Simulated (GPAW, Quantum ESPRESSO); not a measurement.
AlWO4 (Cmmm), O K edge of atom 3, with 1 Al at 1.89 Å and 2 W at 2.01 Å (distorted trigonal planar, site symmetry m2m). Method: Quantum ESPRESSO XSpectra, LDA, excited-electron core hole (neutral cell), 12-atom cell with 5.4 Å between holes, 7×7×7 k points, dipole transitions, Lorentzian half width 0.3 eV up to 4 eV, rising linearly to 2.5 eV at 25 eV, without spin-orbit coupling.

```xyz
6
Lattice="3.1717 -3.3217 0.0000 3.1717 3.3217 0.0000 0.0000 0.0000 2.8222" Properties=species:S:1:pos:R:3 pbc="T T T"
W     0.0000    0.0000    1.4111
Al    3.1717    0.0000    0.0000
O     3.1717    1.8914    0.0000
O     3.1717   -1.8914    0.0000
O     4.4296    0.0000    1.4111
O     1.9138    0.0000    1.4111
```

Energy from the energy zero of the input (xe0, at the border of filled and empty states); a common scale on which the isotropic spectrum has a mean of 1 over the first 20 eV.

| E (eV) | curve 1 | curve 2 | curve 3 |
| --- | --- | --- | --- |
| -2.0 | 0.04 | 0.06 | 0.04 |
| -1.4 | 0.06 | 0.10 | 0.05 |
| -0.8 | 0.09 | 0.20 | 0.07 |
| -0.2 | 0.21 | 0.82 | 0.18 |
| 0.4 | 0.61 | 1.63 | 0.49 |
| 1.0 | 0.53 | 0.93 | 0.39 |
| 1.6 | 0.59 | 0.74 | 0.36 |
| 2.2 | 0.99 | 0.27 | 0.31 |
| 2.8 | 0.69 | 0.12 | 0.30 |
| 3.4 | 0.76 | 0.11 | 0.74 |
| 4.0 | 2.91 | 0.18 | 2.52 |
| 4.6 | 3.04 | 0.18 | 1.61 |
| 5.2 | 1.35 | 0.21 | 1.65 |
| 5.8 | 1.17 | 0.36 | 1.54 |
| 6.4 | 0.99 | 0.65 | 1.70 |
| 7.0 | 0.84 | 1.10 | 1.80 |
| 7.6 | 0.86 | 1.29 | 1.89 |
| 8.2 | 1.02 | 1.26 | 2.28 |
| 8.8 | 1.36 | 1.27 | 2.60 |
| 9.4 | 1.61 | 1.32 | 2.19 |
| 10.0 | 1.67 | 1.46 | 1.83 |
| 10.6 | 1.73 | 1.59 | 1.84 |
| 11.2 | 1.69 | 1.49 | 1.87 |
| 11.8 | 1.41 | 1.20 | 1.64 |
| 12.4 | 1.16 | 0.93 | 1.31 |
| 13.0 | 1.04 | 0.76 | 1.00 |
| 13.6 | 0.98 | 0.69 | 0.78 |
| 14.2 | 0.89 | 0.67 | 0.63 |
| 14.8 | 0.78 | 0.66 | 0.55 |
| 15.4 | 0.68 | 0.63 | 0.51 |
| 16.0 | 0.62 | 0.60 | 0.50 |
| 16.6 | 0.58 | 0.58 | 0.51 |
| 17.2 | 0.54 | 0.59 | 0.52 |
| 17.8 | 0.51 | 0.63 | 0.54 |
| 18.4 | 0.49 | 0.67 | 0.56 |
| 19.0 | 0.48 | 0.70 | 0.56 |
| 19.6 | 0.48 | 0.72 | 0.54 |
| 20.2 | 0.47 | 0.74 | 0.53 |
| 20.8 | 0.46 | 0.74 | 0.52 |
| 21.4 | 0.45 | 0.73 | 0.52 |
| 22.0 | 0.44 | 0.70 | 0.53 |
| 22.6 | 0.44 | 0.66 | 0.55 |
| 23.2 | 0.43 | 0.62 | 0.58 |
| 23.8 | 0.44 | 0.58 | 0.62 |
| 24.4 | 0.44 | 0.55 | 0.65 |
| 25.0 | 0.45 | 0.54 | 0.69 |
| 25.6 | 0.46 | 0.53 | 0.72 |
| 26.2 | 0.48 | 0.54 | 0.74 |
| 26.8 | 0.51 | 0.55 | 0.75 |
| 27.4 | 0.54 | 0.57 | 0.76 |
| 28.0 | 0.59 | 0.60 | 0.77 |
| 28.6 | 0.65 | 0.63 | 0.79 |
| 29.2 | 0.72 | 0.67 | 0.81 |
| 29.8 | 0.79 | 0.70 | 0.84 |
| 30.4 | 0.87 | 0.72 | 0.86 |
| 31.0 | 0.94 | 0.74 | 0.87 |
| 31.6 | 0.99 | 0.76 | 0.85 |

**Question.** The curves are for the electric vector along different Cartesian axes of the cell as given, averaged over the symmetry-equivalent atoms. Which is which?

Curve 1: along z, main maxima 0.4 eV (0.62), 2.3 eV (1.02), 4.3 eV (4.56) and 10.8 eV (1.74). Curve 2: along x, main maxima 0.3 eV (1.72), 7.6 eV (1.29) and 10.7 eV (1.59). Curve 3: along y, main maxima 0.4 eV (0.49), 4.2 eV (2.59), 8.7 eV (2.60) and 11.0 eV (1.89). A K edge sees empty p states; the first features are O p mixed into the empty d states of the W neighbours, and the broad ones above probably into the cations' higher empty bands. Each direction probes the empty orbitals that point along it. The primitive cell holds an odd number of electrons, so a spin-paired run has to come out metallic; that is right for a metal, but some such compounds are magnetic or distorted insulators. The crystal has 2 inequivalent O sites and not all are shown here, while a measurement adds them all.

What the underlying runs cost (LDA, AlWO4, cutoff 50 Ry), on shared hosts:

| program | run | atoms | k-mesh | core hole | hardware | wall time |
| --- | --- | --- | --- | --- | --- | --- |
| Quantum ESPRESSO's pw.x | SCF | 6 | 6×6×9 | – | 4 MPI ranks of Arm Neoverse V1 | 25 s |
| Quantum ESPRESSO's pw.x | SCF | 12 | 6×6×6 | XCH | 4 MPI ranks of Arm Neoverse V1 | 1.7 min |
| Quantum ESPRESSO's xspectra.x | a stored spectrum broadened anew | 12 | 7×7×7 | XCH | 1 thread of Arm Neoverse V1 | 13 s |

Each time is that of one step. Some steps read the files of earlier runs, which need not all be listed here.

[Banner, clock and machine lines of the logs are left out without a mark of their own.]

[Logs are printed without paths, hosts, clocks, repeated set-up lines and the standing remarks that a program may print on its own settings, such as how far it seeks lower states.]

[Hosts, paths, dates, database ids (printed as entryN), source tags and the programs' standing remarks are cut or masked in the printed files.]

[Lists of maxima count a maximum above −3 eV only where it reaches 4 % of the highest in the window and stands out from its surroundings by 2 % of it (1.5 % where it reaches 55 %); shoulders and weaker maxima are passed over, and of the rest the first, up to two pre-edge ones and the few strongest are named.]

[This study's Quantum ESPRESSO runs used version 7.5.]
